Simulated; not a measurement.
Computed results, one entry a study.

## Phonon transport in CsSnI3 (Pm-3m)

It takes space group Pm-3m (No. 221, cubic). The conventional cell has a = 6.447 Å, b = 6.447 Å, c = 6.447 Å, α = 90.00°, β = 90.00°, γ = 90.00°. Cs has 12 I at 4.56 Å nearest. Nearest to Sn lie 6 I at 3.22 Å. Nearest to I lie 2 Sn at 3.22 Å and 4 Cs at 4.56 Å. Farther neighbours and most contacts between anions are not listed.

```
method                                     : DFT RPBE, scalar-relativistic, plane waves, PAW
program                                    : unnamed code
settings of one run                        : cutoff 420 eV, 4×4×4 k-mesh, fixed occupations
cost                                       : 6 runs, 5 min in all on 8 threads of Intel Xeon at 2.70GHz, shared host (the runs of this entry)
notes                                      : The database entry behind the starting cell lists a temperature of 500 K. In doubt: the program warns that the response may not be converged on this k-mesh (in some of the runs), which bears on the force constants and all frequencies. The log warns that the k-mesh is coarse for the response calculation and asks for a check on a denser one.
lowest frequency at the solved wavevectors : -64.1 cm⁻¹
conductivity                               : not obtained
```

No conductivity was obtained: the harmonic spectrum has imaginary modes, so lifetimes built on it are undefined. A phase that is stabilised by thermal motion needs phonons at temperature first. The softest solved mode is 64i cm⁻¹ at q = (0, 0, 0), and 4 of 4 solved wavevectors carry a mode beyond 8i cm⁻¹.

[Logs are printed without paths, hosts, clocks, repeated set-up lines and the standing remarks that a program may print on its own settings, such as how far it seeks lower states.]

[Hosts, paths, dates, database ids (printed as entryN), source tags and the programs' standing remarks are cut or masked in the printed files.]

[A step with changed settings may run another functional than the one named; its input shows which.]
